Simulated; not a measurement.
# The self-interstitial N_i (6-fold void) in GaN (P6_3mc) at charge −1

One charge state (−1) of a self-interstitial in GaN (P6_3mc), run in a cell of 72 host atoms with 1 N put in.

Main program and level: unnamed code; plane-wave PAW DFT, r2SCAN; relaxation and single points of a defect supercell at fixed charge in a uniform background.

## (1) The starting structure

The cell holds 73 atoms: 36 Ga and 37 N. Cell: a = 9.550 Å, b = 9.550 Å, c = 10.368 Å, α = 90.0°, β = 90.0°, γ = 120.0°. It derives from GaN (space group P6_3mc). Nearest the centre at fractional (0.721, 0.776, 0.344): N73 at 0.00 Å, Ga65 at 1.87 Å, N67 at 1.87 Å, Ga41 at 1.87 Å, N43 at 1.87 Å, N68 at 1.87 Å, Ga66 at 1.87 Å, N35 at 2.91 Å. The cell carries charge −1.

As a file:

```xyz
73
Lattice="9.5498 0.0000 0.0000 -4.7749 8.2704 0.0000 0.0000 0.0000 10.3677" Properties=species:S:1:pos:R:3 pbc="T T T"
Ga    1.5916    0.9189    2.5873
Ga    0.0000    1.8379    5.1792
N     1.5916    0.9189    4.5405
N     0.0000    1.8379    1.9486
Ga    1.5916    0.9189    7.7711
Ga    0.0000    1.8379   10.3630
N     1.5916    0.9189    9.7243
N     0.0000    1.8379    7.1324
Ga    0.0000    3.6757    2.5873
Ga   -1.5916    4.5947    5.1792
N     0.0000    3.6757    4.5405
N    -1.5916    4.5947    1.9486
Ga    0.0000    3.6757    7.7711
Ga   -1.5916    4.5947   10.3630
N     0.0000    3.6757    9.7243
N    -1.5916    4.5947    7.1324
Ga   -1.5916    6.4325    2.5873
Ga   -3.1833    7.3515    5.1792
N    -1.5916    6.4325    4.5405
N    -3.1833    7.3515    1.9486
Ga   -1.5916    6.4325    7.7711
Ga   -3.1833    7.3515   10.3630
N    -1.5916    6.4325    9.7243
N    -3.1833    7.3515    7.1324
Ga    4.7749    0.9189    2.5873
Ga    3.1833    1.8379    5.1792
N     4.7749    0.9189    4.5405
N     3.1833    1.8379    1.9486
Ga    4.7749    0.9189    7.7711
Ga    3.1833    1.8379   10.3630
N     4.7749    0.9189    9.7243
N     3.1833    1.8379    7.1324
Ga    3.1833    3.6757    2.5873
Ga    1.5916    4.5947    5.1792
N     3.1833    3.6757    4.5405
N     1.5916    4.5947    1.9486
Ga    3.1833    3.6757    7.7711
Ga    1.5916    4.5947   10.3630
N     3.1833    3.6757    9.7243
N     1.5916    4.5947    7.1324
Ga    1.5916    6.4325    2.5873
Ga    0.0000    7.3515    5.1792
N     1.5916    6.4325    4.5405
N     0.0000    7.3515    1.9486
Ga    1.5916    6.4325    7.7711
Ga    0.0000    7.3515   10.3630
N     1.5916    6.4325    9.7243
N     0.0000    7.3515    7.1324
Ga    7.9582    0.9189    2.5873
Ga    6.3665    1.8379    5.1792
N     7.9582    0.9189    4.5405
N     6.3665    1.8379    1.9486
Ga    7.9582    0.9189    7.7711
Ga    6.3665    1.8379   10.3630
N     7.9582    0.9189    9.7243
N     6.3665    1.8379    7.1324
Ga    6.3665    3.6757    2.5873
Ga    4.7749    4.5947    5.1792
N     6.3665    3.6757    4.5405
N     4.7749    4.5947    1.9486
Ga    6.3665    3.6757    7.7711
Ga    4.7749    4.5947   10.3630
N     6.3665    3.6757    9.7243
N     4.7749    4.5947    7.1324
Ga    4.7749    6.4325    2.5873
Ga    3.1833    7.3515    5.1792
N     4.7749    6.4325    4.5405
N     3.1833    7.3515    1.9486
Ga    4.7749    6.4325    7.7711
Ga    3.1833    7.3515   10.3630
N     4.7749    6.4325    9.7243
N     3.1833    7.3515    7.1324
N     3.1833    6.4138    3.5639
```

The host's dielectric constants go in as inputs: (5.83, 5.83, 6.02) for the electrons alone, (10.10, 10.10, 11.19) with the ions, computed on the host (DFPT, PBEsol, on the r2SCAN cell), and a cell off the functional's own equilibrium shifts the ionic part.

The cell's shortest repeat is 9.5 Å.

The total moment is held at 2 μB.

## (2) Relaxing the atoms, r2SCAN

Each atom starts 0.05 Å or so off its site in a random direction: a symmetric start keeps its symmetry, and would miss off-centre moves and Jahn–Teller distortions. Forces are taken at one point at (¼, ¼, ¼). The cell holds 1 electron more than the neutral one, with a uniform background that keeps it neutral on the whole. The moment is locked at 2 μB to get this spin state; other moments, where tried, are runs of their own.

File qm1_M2.relax/input.yaml:

```yaml
crystal:
  lattice:
    - [3.18327254, 0.0, 0.0]
    - [-1.59163627, 2.75679489, 0.0]
    - [0.0, 0.0, 5.18383161]
  atoms:
    - { symbol: Ga, position: [0.66666667, 0.33333333, 0.49910624] }
    - { symbol: Ga, position: [0.33333333, 0.66666667, 0.99910624] }
    - { symbol: "N", position: [0.66666667, 0.33333333, 0.87589376] }
    - { symbol: "N", position: [0.33333333, 0.66666667, 0.37589376] }
  supercell: [3, 3, 2]
  defects:
    - { interstitial: { symbol: "N", position: [0.72109, 0.775513, 0.34375] } }
total_charge: -1
basis:
  ecutwfc: 500
  xc_grid: 2
hamiltonian:
  xc: r2scan
  pseudopotentials: { kind: paw, paw: { folder: soft_1 } }
kpoints:
  mp_grid: { grid: [1, 1, 1], shift: [0.25, 0.25, 0.25] }
magnetization:
  spin_polarized: true
  initial_magnetization: 2
  spin_locking: { lock_magnetization: hard }
scf:
  occupations: { method: fixed }
  max_iter: 60
output:
  forces: true
  charged_corrections: { epsilon: [5.83, 5.83, 6.02], static_epsilon: [10.1, 10.1, 11.19] }
relax:
  f_tol: 0.02
  max_steps: 80
  random_displacement: { amplitude: 0.05, seed: 4263 }
checkpoint:
  write: "../qm1_M2.relax.run"
  compress: false
  write_wavefunctions: true
  write_every: 100000
```

On the command line:

```sh
$ dft run input.yaml --threads 6 --pin off --max-ram 37683MiB --backend cuda --events-out ev --progress --plain --runs-dir out
```

Numbers of over 12 decimals in the logs are rounded to 6 here.

The program printed:

```text
[... repeated set-up lines and file paths are left out, and long positions are rounded to six places ...]
Warning: This run holds its total moment fixed (magnetization.spin_locking.lock_magnetization: hard) and mixes its density by anderson or broyden (scf.mixing.algorithm, typed or taken by auto). [...]
Engine: dft, x86_64-unknown-linux-gnu
Pseudopotentials: kind: paw
Pseudopotential: Ga, paw, valence charge 13, recommended cutoff 500 eV (meta_gga), soft_1/Ga.paw
Pseudopotential: N, paw, valence charge 5, recommended cutoff 500 eV (meta_gga), soft_1/N.paw
Functional definition: r2SCAN
  parameter k0 = 0.174
  parameter k1 = 0.065
  parameter a1 = 4.9479
  exchange = r2scan_x(k0 = k0, k1 = k1, a1 = a1)
  correlation = r2scan_c
device memory: the entry about to start is reckoned to put 7.6 GiB on a device that reports 60.2 GiB free
GPU FFT provider: cuFFT
GPU libraries: cuBLAS 13.8.2, cuFFT 12.4.0, cuSOLVER 12.3.4
Crystal: 73 atoms, lattice volume = 818.845 Å³
Basis set: ecut = 500 eV, 20899 PW (Γ), exchange–correlation on 144×144×160 points (8 copies of the dense FFT grid, shifted against one another)
Bands: 401, of which v1, the nominal top of the filled ones, is band 327 counted from 1 (326 counted from 0)
Symmetry: 1 space group operations
k-points: 1
Non-local potential: Ga, projectors of the file, l = 0: 2, l = 1: 2, l = 2: 3, l = 3: 1
Non-local potential: N, projectors of the file, l = 0: 2, l = 1: 2, l = 2: 1
PAW form: soft (Blöchl's): semilocal exchange-correlation on the pseudo side does not see the compensation charge
PAW frozen core: Ga, regenerated for the run's functional (the file was generated under x = pbe(κ = 0.804, μ = 0.219515), c = pbe(β = 0.066725))
PAW frozen core: N, regenerated for the run's functional (the file was generated under x = pbe(κ = 0.804, μ = 0.219515), c = pbe(β = 0.066725))
PAW one-centre angular grid: Ga, 590 points (default); XC on 160 Gauss nodes
PAW one-centre angular grid: N, 302 points (default); XC on 160 Gauss nodes
Initial density: superposition of atomic densities (chi_scale 0.1, normalization cell, long waves kept (reshape's long-wave potential 0.27 eV rms))
Starting moments: Σ|m| = 2 μB on 73 of 73 sites
Initial wavefunctions: pseudopotential atomic-orbital guess
GPU buffer pool allocated for 414720 grid points (all kernels)
GPU transforms: local potential: pruned to the plane-wave sphere, on 72×72×75; band sums: pruned to the plane-wave sphere, on 72×72×80
Functional: x = r2scan, c = r2scan; τ floored in thin density (d = 2e-4 eV/Å³)
SCF iter   1: F=—  HF=-150726.816909 eV  |F-HF|=—  |Δ(HF+E_count)|=         —  Δρ=5.81e-2 (↑5.47e-2 ↓5.81e-2)  dr2=8.69e1  dr2_τ=2.61e0  dr2_m=2.67e-1  M=2.000 μB ∫|m|=2.035 μB  β_m=1.20  ethr=3.10e-3  ⟨swp⟩=4.0  Hψ=2116  notcnv=0  defer=138
preconditioner: auto → Resta (q_TF=auto, 2.628 Å⁻¹)  ε∞=4.5  [insulator: Δε(μ)=0.436 eV  Ē_g=17.754 eV  n_scr=236 (ndim 8)  ℏωp=33.2 eV  f_vac=0.000  ε∞_Penn≈4.5]
spin=Collinear: Resta preconditioning applied to the charge; magnetization (m = ρ↑ − ρ↓) channel mixes plain (no charge-response kernel on spin).
SCF iter   2: F=—  HF=-150713.867037 eV  |F-HF|=—  |Δ(HF+E_count)|=    1.29e1  Δρ=3.74e-2 (↑3.74e-2 ↓3.54e-2)  dr2=3.10e1  dr2_τ=1.90e-1  dr2_m=2.43e-1  M=2.000 μB ∫|m|=2.228 μB  β_m=1.20  ethr=3.10e-3  ⟨swp⟩=2.0  Hψ=1528  notcnv=0  defer=138  κ⁻¹=1.0e0(r=1)
SCF iter   3: F=—  HF=-150711.732027 eV  |F-HF|=—  |Δ(HF+E_count)|=    2.14e0  Δρ=1.97e-2 (↑1.85e-2 ↓1.97e-2)  dr2=6.84e0  dr2_τ=5.72e-2  dr2_m=6.01e-2  M=2.000 μB ∫|m|=2.346 μB  β_m=1.20  ethr=3.10e-3  ⟨swp⟩=2.5  Hψ=1876  notcnv=0  defer=139  κ⁻¹=1.8e-1(r=2)
SCF iter   4: F=—  HF=-150712.176227 eV  |F-HF|=—  |Δ(HF+E_count)|=   4.44e-1  Δρ=1.05e-2 (↑1.05e-2 ↓1.03e-2)  dr2=1.91e0  dr2_τ=2.02e-2  dr2_m=1.22e-2  M=2.000 μB ∫|m|=2.232 μB  β_m=1.20  ethr=1.05e-3  ⟨swp⟩=2.0  Hψ=1429  notcnv=0  defer=143  κ⁻¹=1.7e-2(r=3)
SCF iter   5: F=—  HF=-150712.184528 eV  |F-HF|=—  |Δ(HF+E_count)|=   8.30e-3  Δρ=3.89e-3 (↑3.84e-3 ↓3.89e-3)  dr2=3.30e-1  dr2_τ=4.91e-3  dr2_m=6.51e-3  M=2.000 μB ∫|m|=2.203 μB  β_m=1.20  ethr=2.91e-4  ⟨swp⟩=2.5  Hψ=1432  notcnv=0  defer=142  κ⁻¹=5.6e-3(r=4)
SCF iter   6: F=—  HF=-150712.203853 eV  |F-HF|=—  |Δ(HF+E_count)|=   1.93e-2  Δρ=1.81e-3 (↑1.81e-3 ↓1.77e-3)  dr2=5.25e-2  dr2_τ=7.10e-4  dr2_m=2.79e-3  M=2.000 μB ∫|m|=2.207 μB  β_m=1.20  ethr=5.05e-5  ⟨swp⟩=2.0  Hψ=1324  notcnv=0  defer=143  κ⁻¹=8.0e-4(r=5)
SCF iter   7: F=—  HF=-150712.227540 eV  |F-HF|=—  |Δ(HF+E_count)|=   2.37e-2  Δρ=1.28e-3 (↑1.28e-3 ↓1.23e-3)  dr2=2.35e-2  dr2_τ=1.41e-4  dr2_m=1.27e-4  M=2.000 μB ∫|m|=2.207 μB  β_m=1.20  ethr=8.03e-6  ⟨swp⟩=2.5  Hψ=1324  notcnv=0  defer=144  κ⁻¹=1.9e-4(r=6)
SCF iter   8: F=—  HF=-150712.243084 eV  |F-HF|=—  |Δ(HF+E_count)|=   1.55e-2  Δρ=6.17e-4 (↑6.17e-4 ↓5.52e-4)  dr2=5.39e-3  dr2_τ=5.97e-5  dr2_m=2.22e-4  M=2.000 μB ∫|m|=2.208 μB  β_m=1.20  ethr=3.59e-6  ⟨swp⟩=2.0  Hψ=1435  notcnv=0  defer=141  κ⁻¹=5.4e-5(r=7)
SCF iter   9: F=—  HF=-150712.244104 eV  |F-HF|=—  |Δ(HF+E_count)|=   1.02e-3  Δρ=1.59e-4 (↑1.59e-4 ↓1.40e-4)  dr2=5.08e-4  dr2_τ=3.35e-6  dr2_m=1.14e-5  M=2.000 μB ∫|m|=2.209 μB  β_m=1.20  ethr=8.24e-7  ⟨swp⟩=2.0  Hψ=1460  notcnv=0  defer=144  κ⁻¹=1.8e-5(r=8)
SCF iter  10: F=—  HF=-150712.244095 eV  |F-HF|=—  |Δ(HF+E_count)|=   8.79e-6  Δρ=9.15e-5 (↑9.15e-5 ↓9.08e-5)  dr2=1.07e-4  dr2_τ=1.42e-6  dr2_m=8.51e-7  M=2.000 μB ∫|m|=2.208 μB  β_m=1.20  ethr=7.77e-8  ⟨swp⟩=2.0  Hψ=1321  notcnv=0  defer=144  κ⁻¹=3.3e-6(r=8)
SCF iter  11: F=—  HF=-150712.244327 eV  |F-HF|=—  |Δ(HF+E_count)|=   2.32e-4  Δρ=4.84e-5 (↑4.84e-5 ↓4.81e-5)  dr2=2.66e-5  dr2_τ=4.08e-7  dr2_m=4.17e-7  M=2.000 μB ∫|m|=2.207 μB  β_m=1.20  ethr=1.63e-8  ⟨swp⟩=2.0  Hψ=1321  notcnv=0  defer=144  κ⁻¹=6.9e-6(r=8)
SCF iter  12: F=-150712.244436 eV  HF=-150712.244423 eV  |F-HF|=1.31e-5  |Δ(HF+E_count)|=   9.55e-5  Δρ=2.40e-5 (↑2.36e-5 ↓2.40e-5)  dr2=8.13e-6  dr2_τ=6.62e-8  dr2_m=4.10e-8  M=2.000 μB ∫|m|=2.207 μB  ethr=1.53e-9  ⟨swp⟩=3.0  Hψ=2118  notcnv=0
SCF 1 converged in 12 iterations: F = -150712.244436 eV  dr2 = 8.13e-6
  greatest PAW one-centre occupation: 0.995 electrons in one spin orbital (limit 2), on the Ga atom at site 65 (counted from 0), in its partial waves of l = 2
relax step   1: F+E_penalty+E_count = -150712.24443597 eV  Δ(F+E_penalty+E_count) = +0.000e0 eV  max|allowed force component| = 5.636e0 eV/Å  Δτ_max = 0.0000 Å  (12 SCF iters, dr2 threshold 1.00e-5 eV, accepted)
[... the SCF cycles and remarks between the steps are left out from here to the last step ...]
[...]
SCF iter   3: F=—  HF=-150717.687577 eV  |F-HF|=—  |Δ(HF+E_count)|=   1.12e-6  Δρ=9.81e-5 (↑9.25e-5 ↓9.81e-5)  dr2=1.07e-4  dr2_τ=5.01e-7  dr2_m=3.95e-7  M=2.000 μB ∫|m|=2.280 μB  β_m=1.20  ethr=3.87e-8  ⟨swp⟩=2.0  Hψ=1286  notcnv=0  defer=134  κ⁻¹=6.7e-2(r=2)
SCF iter   4: F=—  HF=-150717.687585 eV  |F-HF|=—  |Δ(HF+E_count)|=   8.24e-6  Δρ=3.02e-5 (↑3.02e-5 ↓2.50e-5)  dr2=1.46e-5  dr2_τ=1.08e-7  dr2_m=2.60e-7  M=2.000 μB ∫|m|=2.280 μB  β_m=1.20  ethr=1.64e-8  ⟨swp⟩=2.0  Hψ=1320  notcnv=0  defer=134  κ⁻¹=7.8e-3(r=3)
SCF iter   5: F=—  HF=-150717.690042 eV  |F-HF|=—  |Δ(HF+E_count)|=   2.46e-3  Δρ=1.32e-5 (↑1.32e-5 ↓1.20e-5)  dr2=4.00e-6  dr2_τ=2.03e-8  dr2_m=4.75e-8  M=2.000 μB ∫|m|=2.280 μB  β_m=1.20  ethr=2.24e-9  ⟨swp⟩=2.0  Hψ=1320  notcnv=0  defer=134  κ⁻¹=2.9e-3(r=4)
SCF iter   6: F=—  HF=-150717.690043 eV  |F-HF|=—  |Δ(HF+E_count)|=   7.28e-7  Δρ=7.23e-6 (↑6.87e-6 ↓7.23e-6)  dr2=1.23e-6  dr2_τ=6.69e-9  dr2_m=2.55e-8  M=2.000 μB ∫|m|=2.280 μB  β_m=1.20  ethr=6.12e-10  ⟨swp⟩=2.0  Hψ=1320  notcnv=0  defer=134  κ⁻¹=7.1e-4(r=5)
SCF iter   7: F=—  HF=-150717.690043 eV  |F-HF|=—  |Δ(HF+E_count)|=   6.30e-8  Δρ=2.74e-6 (↑2.74e-6 ↓2.34e-6)  dr2=1.54e-7  dr2_τ=1.50e-9  dr2_m=2.74e-9  M=2.000 μB ∫|m|=2.280 μB  β_m=1.20  ethr=1.88e-10  ⟨swp⟩=2.0  Hψ=1322  notcnv=0  defer=134  κ⁻¹=1.2e-4(r=6)
SCF iter   8: F=-150717.690043 eV  HF=-150717.690043 eV  |F-HF|=3.86e-8  |Δ(HF+E_count)|=   3.06e-8  Δρ=1.24e-6 (↑1.24e-6 ↓1.09e-6)  dr2=2.38e-8  dr2_τ=3.08e-10  dr2_m=5.14e-10  M=2.000 μB ∫|m|=2.280 μB  ethr=1.53e-11  ⟨swp⟩=3.0  Hψ=2087  notcnv=0
SCF 15 converged in 8 iterations: F = -150717.690043 eV  dr2 = 2.38e-8
relax step  15: F+E_penalty+E_count = -150717.69004280 eV  Δ(F+E_penalty+E_count) = -6.966e-4 eV  max|allowed force component| = 1.778e-2 eV/Å  Δτ_max = 0.0035 Å  (8 SCF iters, accepted)
NSCF: frozen V_eff on 1 k-points
the band table was solved once a step of the walk had ended and its energy, with any forces and stress, was formed, with the checks that follow a solve (3748 applications of the Hamiltonian). They found nothing against the state; [...]
iter 1 solved again at ethr=3.72e-12 eV; its pass at ethr=3.10e-3 eV (dr2=2.43e-8 eV) is discarded
SCF iter   1: F=—  HF=-150717.690043 eV  |F-HF|=—  |Δ(HF+E_count)|=         —  Δρ=1.24e-6 (↑1.24e-6 ↓1.09e-6)  dr2=2.38e-8  dr2_τ=3.08e-10  dr2_m=5.14e-10  M=2.000 μB ∫|m|=2.280 μB  β_m=1.20  ethr=3.72e-12  ⟨swp⟩=2.0  Hψ=2886  notcnv=0
SCF iter   2: F=-150717.690043 eV  HF=-150717.690043 eV  |F-HF|=2.14e-8  |Δ(HF+E_count)|=   2.21e-8  Δρ=8.62e-7 (↑8.62e-7 ↓8.34e-7)  dr2=1.41e-8  dr2_τ=1.18e-10  dr2_m=4.60e-11  M=2.000 μB ∫|m|=2.280 μB  ethr=3.64e-12  ⟨swp⟩=2.5  Hψ=1465  notcnv=0
SCF 16 converged in 2 iterations: F = -150717.690043 eV  dr2 = 1.41e-8
NSCF: frozen V_eff on 1 k-points
the band table was solved once a step of the walk had ended and its energy, with any forces and stress, was formed, with the checks that follow a solve (2853 applications of the Hamiltonian). They found nothing against the state; [...]
SCF converged after 2 iterations
Stability not checked: this state was not tested for a lower state beside it, because the mixer in use, unlike msr1, does not test its closes by its own steps (another_mixer; see scf.mixing.algorithm and scf.lower_state_search)
Magnetization: 2.0000 μB (328.0000 up, 326.0000 down)
Absolute magnetization: 2.2832 μB (∫|ρ↑−ρ↓|, with the PAW one-centre terms)
Spin contamination: 0.0149 ħ² per cell (⟨S²⟩ above its minimum at these occupations)
Per-site moments (μB) at R_I (Å): [(-0.000207341, 0.801791), (-0.000140828, 0.799718), (0.010766, 0.796856), [... 70 left out ...]
Free energy (F): -150717.690043 eV
Harris-Foulkes:  -150717.690043 eV  (|F-HF|=2.14e-8)
Internal energy: -150717.690043 eV  (E = F + TS)
E sigma→0 (E₀):  -150717.690043 eV
Fermi energy:    10.791225 (↑ 10.326608, ↓ 10.791225) eV
--- Per-component energies (eV) ---
  E_band       = -456.580952
  E_kinetic    = 8812.038478
  E_local      = -50945.173027  (includes V_loc(G=0)·N_el)
  E_nonlocal   = -1866.688841
  E_hartree    = 32355.245616
  E_xc         = -4243.939575
  E_vxc        = -5144.111357  (∫ρ·V_xc dr)
  E_paw        = -77225.301233  (= ΣΔE_a)
  E_vpaw       = -16303.630136  (= ΣTr[D̂ρ^β])
  E_aug_tail   = 0.000941  (compensation charges beyond the density's cutoff)
  E_vtau       = 280.492225  (kinetic-family band-sum trace: ∫τ·v_τ [+ j·A + Jᵃ·Aᵃ] dr)
  E_ewald      = -57579.268152
  E_core_change = -24.604250  (= ΣΔE_core)
  E_smearing   = -0.000000  (= −TS)
  E_closure    = 0.000000  (closes the sum)
  E_deformation_potential = -18.227234  (in the stress; not in F)
  Σ components = -150717.690043   (vs F -150717.690043, Δ=0.00e0)
--- Forces (eV/Å), atoms counted from 1 ---
  atom   1  Ga     0.00416881     0.00289252    -0.00401754
  atom   2  Ga     0.00305211     0.00215228    -0.00013810
  [... 30 atoms left out ...]
  atom  33  Ga     0.00989080     0.01040572    -0.01035907
  [... 1 atom left out ...]
  atom  35  N     -0.00033090    -0.01198390     0.00068403
  [... 5 atoms left out ...]
  atom  41  Ga     0.01012974     0.00088844    -0.00519810
  [... 1 atom left out ...]
  atom  43  N     -0.00465439     0.00403173     0.01092759
  [... 16 atoms left out ...]
  atom  60  N     -0.00816527    -0.00314897    -0.00123898
  [... 4 atoms left out ...]
  atom  65  Ga    -0.00407649    -0.00132536    -0.01743086
  atom  66  Ga     0.00194326     0.00091958     0.00269545
  atom  67  N     -0.00271865     0.00131761     0.00762369
  atom  68  N      0.00169147     0.00239238    -0.00334088
  [... 4 atoms left out ...]
  atom  73  N     -0.01741840     0.01773473     0.01671805
  max |Σ_I F_I| component: 4.68e-3 eV/Å
--- Charged-cell corrections in eV (Makov–Payne, q = -1.000 e, ε = [10.100, 10.100, 11.190]) ---
  F (periodic)     = -150717.690043  (uncorrected; the corrections below are reported, never added to it)
  E_corr1          = +0.209877  (monopole, q²α_M/2ε̄L, of the cell on which ε is isotropic)
  F Makov-Payne    = -150717.480166  (F + E_corr1; no measured alignment; for a localised charge, not one spread in a band: unchecked)
  no potential alignment in this run, which stands beside a crystal: run the host's input off dft write-host-input, and read the two finished runs by dft place-levels (neither reads a slab, a wire or a sheet, whose cell leaves a vacuum)
--- Band table (eV) ---
  k-point 0 ↑: bands = ["-7.4650", "-7.0337", "-6.8864", "-6.8067", [... 393 left out ...] "18.8084", "18.9142", "19.0990", "19.1958"]
  k-point 0 ↓: bands = ["-7.0918", "-6.8764", "-6.8656", "-6.7884", [... 393 left out ...] "18.8359", "18.9382", "19.1163", "19.2163"]
--- Relaxed structure (15 steps of the walk, 12 accepted, 0 SCFs on fresh bases) ---
  F+E_penalty+E_count = -150717.69004280 eV   max|allowed force component| = 1.778e-2 eV/Å
  atoms:
    - { symbol: Ga, position: [0.223257, 0.112278, 0.250796] }
    - { symbol: Ga, position: [0.112337, 0.222217, 0.498499] }
    [... 30 atoms left out ...]
    - { symbol: Ga, position: [0.555878, 0.447025, 0.255433] }
    [... 1 atom left out ...]
    - { symbol: N, position: [0.546472, 0.424700, 0.452675] }
    [... 5 atoms left out ...]
    - { symbol: Ga, position: [0.563367, 0.780760, 0.246981] }
    [... 1 atom left out ...]
    - { symbol: N, position: [0.551730, 0.781194, 0.444840] }
    [... 16 atoms left out ...]
    - { symbol: N, position: [0.784843, 0.553238, 0.179585] }
    [... 4 atoms left out ...]
    - { symbol: Ga, position: [0.884631, 0.782151, 0.248781] }
    - { symbol: Ga, position: [0.778462, 0.887796, 0.498374] }
    - { symbol: N, position: [0.899872, 0.782212, 0.447686] }
    - { symbol: N, position: [0.787248, 0.909349, 0.174949] }
    [... 4 atoms left out ...]
    - { symbol: N, position: [0.667664, 0.663586, 0.318961] }
```

The job ended after 39 s (1 × NVIDIA H100 80GB HBM3 with 6 threads of AMD EPYC 7R13 (Zen 3), shared host; peak memory 2.4 GiB; 62 s of CPU time).

Step by step:

```csv
step,energy less that of the first step (eV),largest force component (eV/Å)
1,0.0000,5.6359
2,-3.8524,3.1384
3,-5.0460,1.2545
4,-5.2173,0.4858
5,-5.2139,0.7249
6,-5.2605,0.1062
7,-5.2790,0.1526
8,-5.3247,0.5994
9,-5.3251,1.3809
10,-5.3624,0.6598
11,-5.2930,0.8005
12,-5.4321,0.2870
13,-5.3183,0.6823
14,-5.4449,0.0332
15,-5.4456,0.0178
```

Relaxation steps 5, 11, 13 were tried and not accepted.

The atoms that moved most (Å, from the sites as typed, ahead of the random displacement, the mean shift of all atoms taken out):

| atom | dx | dy | dz | length |
| --- | --- | --- | --- | --- |
| N73 | 0.021 | -0.921 | -0.257 | 0.956 |
| N68 | -0.011 | 0.174 | -0.135 | 0.220 |
| N35 | 0.004 | -0.158 | 0.153 | 0.220 |
| N67 | 0.080 | 0.042 | 0.101 | 0.136 |
| N36 | -0.088 | -0.013 | -0.098 | 0.132 |
| Ga26 | 0.004 | -0.086 | 0.082 | 0.119 |
| N60 | 0.075 | -0.014 | -0.087 | 0.116 |
| N43 | -0.056 | 0.033 | 0.071 | 0.097 |

The largest force component ends at 0.0178 eV/Å, within the tolerance of 0.02 eV/Å. The energy fell by 5.45 eV, counted from the randomly displaced start.

Neighbours of N73 at the end:

```
atom  distance (Å)
Ga33         1.909
Ga65         1.939
Ga41         1.979
 N43         2.331
 N67         2.339
 N60         2.373
 N35         2.414
 N36         2.417
```

(Continued in part 2 of 2.)

[Logs are printed without paths, hosts, clocks, repeated set-up lines and the standing remarks that a program may print on its own settings, such as how far it seeks lower states.]

[Hosts, paths, dates, database ids (printed as entryN), source tags and the programs' standing remarks are cut or masked in the printed files.]

[A defect's name tells the site on which it was built; relaxed atoms can leave that site.]

[For some hosts the program warned that the k-mesh of the response run may be too coarse for force constants and the static dielectric constant; such warnings are not shown here.]
